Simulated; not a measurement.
# The substitutional impurity La_Ce in CeO2 (Fm-3m) at charge 0, part 2 of 3

One charge state (0) of a substitutional impurity in CeO2 (Fm-3m), run in a cell of 81 host atoms with 1 Ce taken out and 1 La put in.

Plane-wave PAW DFT, PBEsol+U (5 eV); relaxation and single points of a defect supercell.

So far: The structure; Relaxation, PBEsol+U (5 eV).

In doubt: a part-filled 4f shell, where there is one, can sit in one of many states, so energies may not be the lowest and differences between runs may mislead; derivatives with an open 4f shell can jump between states, which bears on forces and vibrations.

## (3) Single point

Level of this step: plane-wave PAW DFT, PBEsol+U; single point of a supercell; PAW set soft_1.

The relaxed structure is kept and the sampling changed to a 2×2×2 shifted mesh. This run also reports how far each state near the gap is spread, and the spin density at the nuclei.

The sampling is now a 2×2×2 shifted mesh.

The input, q0_M1.semi/input.yaml:

```yaml
crystal:
  checkpoint: "../q0_M1.relax_smeared.run"
  host: checkpoint
basis:
  ecutwfc: 420
  xc_grid: 2
hamiltonian:
  xc: pbesol
  hubbard:
    sites: [{ species: Ce, l: f, u_eff: 5.0 }]
    projectors: ortho-atomic
  pseudopotentials: { kind: paw, paw: { folder: soft_1 }, xc_functional: pbe }
kpoints:
  mp_grid: { grid: [2, 2, 2], shift: [0.5, 0.5, 0.5] }
magnetization:
  spin_polarized: true
  initial_magnetization: 1
  spin_locking: { lock_magnetization: hard }
scf:
  occupations: { method: fermi_dirac, width: 0.01 }
  max_iter: 100
output:
  forces: true
  charged_corrections:
    epsilon: 6.59
    static_epsilon: 24.95
    defect_position: [0.666667, 0.333333, 0.666667]
  eigenvalues: true
  eigenstates: { localisation: true }
  populations: true
  efg: {}
  write_density: true
  write_potential: true
  volumetric_format: npy
checkpoint:
  read: "../q0_M1.relax_smeared.run"
  write: "../q0_M1.semi.run"
  compress: false
  write_wavefunctions: false
  write_every: 100000
```

Command:

```bash
$ dft run input.yaml --threads 4 --pin off --max-ram 17899MiB --backend cpu --events-out ev --progress --plain --runs-dir out
```

Numbers of over 12 decimals in the logs are rounded to 6 here.

What it wrote:

```text
[...]
crystal.checkpoint: the structure is that of <dir>, a `relax` run, at its step 5: its result, under pbesol at a charge of 0 e; 81 atoms read, 0 with a starting moment; crystal.structure_sha256 for this input is
band count auto-derived: 547 (N_el = 647.0; filled up to band 324; 405 by the electrons, moments and atoms)
La, Ce: output.efg is read without spin–orbit coupling, which moves field gradients at and beside such atoms by some per cent and up to a factor of two; PAW files take it under magnetization.noncollinear and magnetization.spin_orbit
[...]
Crystal: 81 atoms, lattice volume = 1071.335 Å³
Basis set: ecut = 420 eV, 20875 PW (Γ), exchange–correlation on 160×160×160 points (8 copies of the dense FFT grid, shifted against one another)
Bands: 547, of which v1, the nominal top of the filled ones, is band 324 counted from 1 (323 counted from 0)
Symmetry: 1 space group operations
[...]
k-points: 4 of 8 (time reversal used)
[...]
SCF iter   1: F=—  HF=-205147.730906 eV  |F-HF|=—  |Δ(HF+E_count)|=         —  Δρ=1.28e-3 (↑1.73e-4 ↓1.28e-3)  dr2=1.50e-2  dr2_m=4.03e-3  M=1.000 μB ∫|m|=1.211 μB  β_m=0.30  ethr=2.44e-6  ⟨swp⟩=4.2  Hψ=27410  notcnv=0
[...]
spin=Collinear: Kerker preconditioning applied to the charge; magnetization (m = ρ↑ − ρ↓) channel mixes plain (no charge-response kernel on spin).
SCF iter   2: F=—  HF=-205147.730541 eV  |F-HF|=—  |Δ(HF+E_count)|=   3.65e-4  Δρ=8.86e-4 (↑1.64e-4 ↓8.86e-4)  dr2=6.82e-3  dr2_m=2.17e-3  M=1.000 μB ∫|m|=1.207 μB  β_m=0.57  ethr=2.33e-6  ⟨swp⟩=4.0  Hψ=6227  notcnv=0
[...]
SCF iter  14: F=-205147.731723 eV  HF=-205147.731723 eV  |F-HF|=9.02e-9  |Δ(HF+E_count)|=   4.07e-9  Δρ=5.60e-7 (↑4.48e-7 ↓5.60e-7)  dr2=1.18e-8  dr2_m=2.39e-10  M=1.000 μB ∫|m|=1.194 μB  ethr=2.38e-12  ⟨swp⟩=5.0  Hψ=19134  notcnv=0
SCF 1 converged in 14 iterations: F = -205147.731723 eV  dr2 = 1.18e-8
[...]
SCF converged after 14 iterations
Stability checked in part: among states of this total moment the steps that led to this state did not find it unstable. No probe was made; neither looks for a lower state of another moment (fixed_total_moment; see scf.lower_state_search)
Magnetization: 1.0000 μB (324.0000 up, 323.0000 down)
Absolute magnetization: 1.2052 μB (∫|ρ↑−ρ↓|, with the PAW one-centre terms)
[...]
Per-site moments (μB) at R_I (Å): [(0.000419556, 0.963199), (0.020490, 0.965555), (0.013448, 0.965798), [... 78 left out ...]
Free energy (F): -205147.731723 eV
[...]
Internal energy: -205147.715381 eV  (E = F + TS)
E sigma→0 (E₀):  -205147.723552 eV
Entropy (-TS):   -0.016342 eV (-0.202 meV/atom)
Fermi energy:    10.922730 (↑ 12.093605, ↓ 10.921565) eV
[...]
--- Forces (eV/Å), atoms counted from 1 ---
  atom   1  Ce     0.01406428    -0.00025699    -0.00269819
  atom   2  O     -0.00809542     0.00135121    -0.00864323
  [... 13 atoms left out ...]
  atom  16  Ce     0.01593600    -0.03025233    -0.03969180
  [... 16 atoms left out ...]
  atom  33  O     -0.00530873    -0.00397406    -0.00444215
  [... 2 atoms left out ...]
  atom  36  O      0.01369058     0.01457799    -0.00608358
  [... 5 atoms left out ...]
  atom  42  O      0.01562279    -0.00822039     0.01072164
  [... 1 atom left out ...]
  atom  44  O      0.01088988    -0.01988797    -0.01294580
  [... 15 atoms left out ...]
  atom  60  O     -0.01049054     0.01823300     0.01255866
  [... 1 atom left out ...]
  atom  62  O     -0.02019311     0.01089136    -0.01311549
  [... 5 atoms left out ...]
  atom  68  O     -0.01492847    -0.01557032     0.00974740
  [... 1 atom left out ...]
  atom  70  La     0.00042804     0.00005656    -0.00076750
  atom  71  O      0.00393985     0.00567754     0.00698366
  [... 10 atoms left out ...]
  max |Σ_I F_I| component: 7.76e-7 eV/Å
--- PAW observables at the nuclei: V_zz in 10²¹ V/m², potentials from the cell's mean, atoms counted from 1 ---
  [... 30 lines on atoms farther from the defect left out ...]
  atom  16  Ce V_zz =    +2.173923   η = 0.7747   by run symmetry: allowed
            electrostatic potential = -10134.328168 V   contact ρ = 2651161.250541 e/Å³   contact ρ_s (e/Å³): all electrons -0.032170, valence -0.071406
  [... 32 lines on atoms farther from the defect left out ...]
  atom  33  O  V_zz =    -0.647975   η = 0.0062   by run symmetry: allowed
[...]
atom  36  O  V_zz =    -0.715174   η = 0.0345   by run symmetry: allowed
[...]
atom  42  O  V_zz =    -0.737336   η = 0.0274   by run symmetry: allowed
[...]
atom  44  O  V_zz =    -0.748578   η = 0.0204   by run symmetry: allowed
[...]
atom  60  O  V_zz =    -0.752023   η = 0.0219   by run symmetry: allowed
[...]
atom  62  O  V_zz =    -0.742008   η = 0.0237   by run symmetry: allowed
[...]
atom  68  O  V_zz =    -0.723038   η = 0.0364   by run symmetry: allowed
[...]
atom  70  La V_zz =    +0.490786   η = 0.1349   by run symmetry: allowed
[...]
atom  71  O  V_zz =    -0.649988   η = 0.0109   by run symmetry: allowed
[...]
--- Band table (eV; the first three rows and the last of 8) ---
[...]
[... further k-points left out ...]
Occupation matrices written to <dir>
--- Löwdin populations: 81 sites ---
  site symbol       q [e]    m [muB]
     0     Ce     11.0168    -0.0031
     1      O      6.4606     0.0222
  [... 13 atoms left out ...]
    15     Ce     11.0096    -0.0060
  [... 16 atoms left out ...]
    32      O      6.4469     0.0343
  [... 2 atoms left out ...]
    35      O      6.4473     0.0319
  [... 5 atoms left out ...]
    41      O      6.4475     0.0302
  [... 1 atom left out ...]
    43      O      6.4474     0.0293
  [... 15 atoms left out ...]
    59      O      6.4475     0.0292
  [... 1 atom left out ...]
    61      O      6.4475     0.0299
  [... 5 atoms left out ...]
    67      O      6.4473     0.0315
  [... 1 atom left out ...]
    69     La     10.2926     0.0026
    70      O      6.4469     0.0341
  [... 10 atoms left out ...]
  spilling = 0.002409 (of n_electrons = 647.000000)
```

Wall time 17 min (4 threads of Arm Neoverse V1, shared host); peak memory 11 GiB; 66 min of CPU time.

The column dr2 measures how far the density is from self-consistency, as an energy; F and HF (Harris–Foulkes) agree once it is small.

Under PBEsol+U (5 eV) at a 2×2×2 shifted mesh the largest force component on this structure is 0.05 eV/Å.

From eigenstates.tsv, first k-point; energies on the run's zero. The participation number counts the atoms that a state is spread over, of 81; bands count from 0.

| spin | band | energy (eV) | occupation | participation | largest share on | share |
| --- | --- | --- | --- | --- | --- | --- |
| down | 318 | 10.760 | 1.00 | 37.6 | O33 | 0.05 |
| down | 319 | 10.762 | 1.00 | 45.1 | O60 | 0.06 |
| down | 320 | 10.763 | 1.00 | 43.0 | O36 | 0.07 |
| down | 321 | 10.909 | 0.78 | 56.8 | O60 | 0.04 |
| down | 322 | 10.911 | 0.75 | 56.5 | O36 | 0.04 |
| down | 323 | 10.924 | 0.44 | 52.6 | O33 | 0.05 |
| down | 324 | 13.313 | 0.00 | 28.0 | Ce25 | 0.05 |
| down | 325 | 13.332 | 0.00 | 26.4 | Ce31 | 0.06 |
| down | 326 | 13.357 | 0.00 | 19.5 | Ce7 | 0.10 |
| down | 327 | 13.357 | 0.00 | 20.0 | Ce13 | 0.09 |
| down | 328 | 13.361 | 0.00 | 21.6 | Ce25 | 0.07 |
| up | 318 | 10.725 | 1.00 | 39.9 | O33 | 0.05 |
| up | 319 | 10.730 | 1.00 | 45.9 | O60 | 0.06 |
| up | 320 | 10.730 | 1.00 | 45.3 | O36 | 0.06 |
| up | 321 | 10.880 | 1.00 | 58.2 | O60 | 0.03 |
| up | 322 | 10.880 | 1.00 | 58.0 | O36 | 0.04 |
| up | 323 | 10.889 | 1.00 | 54.9 | O33 | 0.05 |
| up | 324 | 13.318 | 0.00 | 28.8 | Ce25 | 0.05 |
| up | 325 | 13.346 | 0.00 | 27.1 | Ce31 | 0.05 |
| up | 326 | 13.357 | 0.00 | 19.4 | Ce7 | 0.11 |
| up | 327 | 13.357 | 0.00 | 20.0 | Ce13 | 0.09 |
| up | 328 | 13.360 | 0.00 | 21.5 | Ce25 | 0.06 |

Valence electrons by atom (Löwdin), nearest atoms first, with the excess over far atoms of the same element, which can also hold differences between inequivalent host sites (the log counts sites from 0):

| atom | distance from the centre (Å) | electrons | excess |
| --- | --- | --- | --- |
| La70 | 0.00 | 10.293 | - |
| O71 | 2.43 | 6.447 | -0.015 |
| O36 | 2.43 | 6.447 | -0.015 |
| O62 | 2.43 | 6.447 | -0.015 |
| O33 | 2.43 | 6.447 | -0.015 |
| O60 | 2.43 | 6.448 | -0.015 |
| O68 | 2.43 | 6.447 | -0.015 |
| O42 | 2.44 | 6.448 | -0.015 |

The largest moments in the atoms' spheres: O33 0.03, O71 0.03, O36 0.03, O68 0.03, O42 0.03, O62 0.03 μB.

Contact couplings A = (2/3) μ0 ge μB gN μN ρs / (2S h), for each element's most abundant magnetic isotope:

| atom | isotope | distance from the centre (Å) | contact spin density (e/Å³) | A (MHz) |
| --- | --- | --- | --- | --- |
| La70 | 139La | 0.00 | -0.0180 | -1.7 |
| O33 | 17O | 2.43 | 0.0122 | -1.1 |
| O71 | 17O | 2.43 | 0.0122 | -1.1 |
| O36 | 17O | 2.43 | 0.0116 | -1.0 |
| O68 | 17O | 2.43 | 0.0114 | -1.0 |
| O42 | 17O | 2.44 | 0.0110 | -1.0 |
| O62 | 17O | 2.43 | 0.0108 | -1.0 |
| O44 | 17O | 2.44 | 0.0106 | -1.0 |
| O60 | 17O | 2.43 | 0.0106 | -1.0 |
| O27 | 17O | 7.03 | 0.00874 | -0.8 |

Spin density in the ac plane at fractional y = 0.333, through the centre, with atoms of Ce and La within 0.45 Å of it.

Ten even steps from '_' (-3.51 × 1e-3 e/Å³) to '@' (3.23 × 1e-3 e/Å³), each cell a mean:
```
..--====++++++++====::..--====++++++++==--....--====++++++++==--
========++**####++============++******++============++####**++==
====++++++++%%@@##++==========++**%%%%**++==========++##@@%%**++
++++++++++++**####++++++++++++++++**####++++++++++++++++**##**++
++++******++++++++++==++**####**++++++++++++++**####++++++++++++
==++++******++==========++**%%%%**++++++++++++**%%%%**++========
====++++**++++====----====++******++++**####**++++****++======--
__--++++++++++====--__..======++++==++**######**++++++++====--..
..::====++++++++++==::..--====++++++++++########++++++++++====--
========++++****++++==========++**####++++******++++++####**++==
======++++++******++++========++**##%%##++==++++++==++##%%##**++
++++++++++++++++++++++++++**++++++******++++++****++++++******++
++++##%%##++++++++++++++**%%%%**++++++++++++++##%%##**++++++++++
==++**%%%%**++==++======++##@@%%**++==========++##%%**++========
====++++****++======--====++****++++====----====++****++======--
__--====++++++====--__..====++++++++====..__::====++++++====--..
..::====++++++++++==::..--====++++++++====::..--====++++++====--
====++==++++****++++========++++++****++++++======++++####**++==
====++++++++**##**++++====++==++++**##**++++======++++##@@%%**++
++++++++++++++****++++++++**++++++++****++++++++++++++++**##**++
++++******++++++++++++++**%%%%**++++++++++++++******++++++++++++
==++++******++++++======++##@@%%**++========++++******++++======
====++++++++++======--====++****++++====--====++++++++++++====--
__--====++++++====--__..--====++++======..__::====++++++======..
```
Columns run along a (11.5 Å), rows up along c (11.5 Å). Atoms in or near the plane, at fractional coordinates: Ce at (0.00, 0.00), Ce at (0.00, 0.33), Ce at (0.00, 0.67), Ce at (0.33, 0.00), Ce at (0.33, 0.33), Ce at (0.33, 0.67), Ce at (0.67, 0.00), Ce at (0.67, 0.33), La at (0.67, 0.67).

(Continued in part 3 of 3.)

[Logs are printed without paths, hosts, clocks, repeated set-up lines and the standing remarks that a program may print on its own settings, such as how far it seeks lower states.]

[Hosts, paths, dates, database ids (printed as entryN), source tags and the programs' standing remarks are cut or masked in the printed files.]

[A defect's name tells the site on which it was built; relaxed atoms can leave that site.]

[For some hosts the program warned that the k-mesh of the response run may be too coarse for force constants and the static dielectric constant; such warnings are not shown here.]
